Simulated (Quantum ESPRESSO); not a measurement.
Consider MoP (P-6m2).

```
Mo P
1.0
     3.22300    0.00000    0.00000
    -1.61150    2.79120    0.00000
     0.00000    0.00000    3.19100
Mo P
1 1
Direct
  0.00000 0.00000 0.00000
  0.33333 0.66667 0.50000
```

Absorber: atom 2, with 6 Mo at 2.45 Å (trigonal prismatic, site symmetry -6m2). Method: Quantum ESPRESSO XSpectra, PBE, excited-electron core hole (neutral cell), 12-atom cell with 5.6 Å between holes, 6×6×5 k points, dipole transitions, Lorentzian half width 0.3 eV up to 4 eV, rising linearly to 2.5 eV at 25 eV.

Question: What does the P K edge look like?

Main maxima up to 24 eV above the zero (height): 1.3 eV (1.77), 2.8 eV (1.88), 9.1 eV (1.03) and 19.0 eV (0.99). A K edge sees empty p states on the absorber. The total-energy difference is 2156.24 eV. One term is added: -15.96 eV, since the hole is spin-paired here and a spin-polarised one costs that much less in the free atom (computed apart). The photon energy is then 2140.28 eV. The functional leaves an error of a few eV in such absolute values.

The P K spectrum (energy from the energy zero of the input (xe0, at the border of filled and empty states); intensity scaled to a mean of 1 over the first 20 eV; the points at xe0, where the cut of filled states can leave a spike, are interpolated; polarised curves are means over the symmetry-equivalent atoms):

```csv
E (eV),isotropic,ε ⊥ c,ε ∥ c
-2.0,0.06,0.06,0.06
-1.5,0.07,0.07,0.07
-1.0,0.11,0.10,0.11
-0.5,0.18,0.17,0.19
0.0,0.44,0.42,0.48
0.5,0.90,0.87,0.96
1.0,1.48,1.45,1.53
1.5,1.75,1.90,1.45
2.0,1.46,1.73,0.92
2.5,1.68,1.96,1.12
3.0,1.85,2.00,1.54
3.5,1.59,1.67,1.44
4.0,1.34,1.09,1.85
4.5,1.16,1.03,1.43
5.0,0.88,0.82,1.02
5.5,0.75,0.71,0.82
6.0,0.67,0.62,0.76
6.5,0.71,0.59,0.93
7.0,0.77,0.63,1.07
7.5,0.83,0.70,1.08
8.0,0.90,0.79,1.12
8.5,0.98,0.88,1.17
9.0,1.03,0.97,1.15
9.5,1.02,0.99,1.08
10.0,1.01,1.00,1.03
10.5,1.02,1.01,1.04
11.0,1.02,1.01,1.04
11.5,0.98,0.97,1.00
12.0,0.93,0.91,0.96
12.5,0.88,0.85,0.94
13.0,0.83,0.79,0.93
13.5,0.79,0.74,0.89
14.0,0.75,0.72,0.83
14.5,0.72,0.70,0.77
15.0,0.71,0.70,0.72
15.5,0.72,0.72,0.71
16.0,0.75,0.76,0.72
16.5,0.80,0.82,0.75
17.0,0.86,0.90,0.79
17.5,0.92,0.97,0.81
18.0,0.96,1.02,0.83
18.5,0.99,1.05,0.86
19.0,0.99,1.05,0.89
19.5,0.99,1.02,0.91
20.0,0.97,0.99,0.91
20.5,0.94,0.96,0.90
21.0,0.91,0.93,0.87
21.5,0.89,0.90,0.85
22.0,0.86,0.88,0.83
22.5,0.85,0.86,0.82
23.0,0.84,0.85,0.81
23.5,0.83,0.84,0.81
24.0,0.83,0.83,0.82
24.5,0.83,0.83,0.82
25.0,0.83,0.83,0.82
25.5,0.83,0.83,0.82
26.0,0.83,0.83,0.83
26.5,0.83,0.84,0.83
27.0,0.84,0.84,0.84
27.5,0.84,0.84,0.85
28.0,0.85,0.84,0.86
28.5,0.84,0.83,0.87
29.0,0.84,0.82,0.88
29.5,0.83,0.80,0.89
30.0,0.82,0.78,0.89
30.5,0.81,0.76,0.89
31.0,0.79,0.74,0.89
31.5,0.78,0.73,0.88
32.0,0.77,0.72,0.87
```

The holes are only 5.6 Å apart, so the shape is probably not converged with cell size; no larger cell was run here. Lifetime broadening is put in by hand, and intensities beyond about 20 eV depend on it and on the partial waves. The structure is a published determination, not relaxed.

Run times and hardware (PBE, MoP, cutoff 49 Ry), on shared hosts:

| program | run | atoms | k-mesh | core hole | hardware | wall time |
| --- | --- | --- | --- | --- | --- | --- |
| Quantum ESPRESSO's pw.x | SCF | 2 | 10×10×8 | – | 4 MPI ranks of Intel Xeon Platinum 8488C (Sapphire Rapids) | 5.7 s |
| Quantum ESPRESSO's pw.x | SCF | 12 | 5×5×4 | XCH | 4 MPI ranks of Intel Xeon Platinum 8488C (Sapphire Rapids) | 46 s |
| Quantum ESPRESSO's xspectra.x | a stored spectrum broadened anew | 12 | 6×6×5 | XCH | 1 thread of Intel Xeon Platinum 8488C (Sapphire Rapids) | 5.6 s |

Each time is that of one step. Some steps read the files of earlier runs, which need not all be listed here.

[Banner, clock and machine lines of the logs are left out without a mark of their own.]

[Logs are printed without paths, hosts, clocks, repeated set-up lines and the standing remarks that a program may print on its own settings, such as how far it seeks lower states.]

[Hosts, paths, dates, database ids (printed as entryN), source tags and the programs' standing remarks are cut or masked in the printed files.]

[Lists of maxima count a maximum above −3 eV only where it reaches 4 % of the highest in the window and stands out from its surroundings by 2 % of it (1.5 % where it reaches 55 %); shoulders and weaker maxima are passed over, and of the rest the first, up to two pre-edge ones and the few strongest are named.]

[This study's Quantum ESPRESSO runs used version 7.5.]
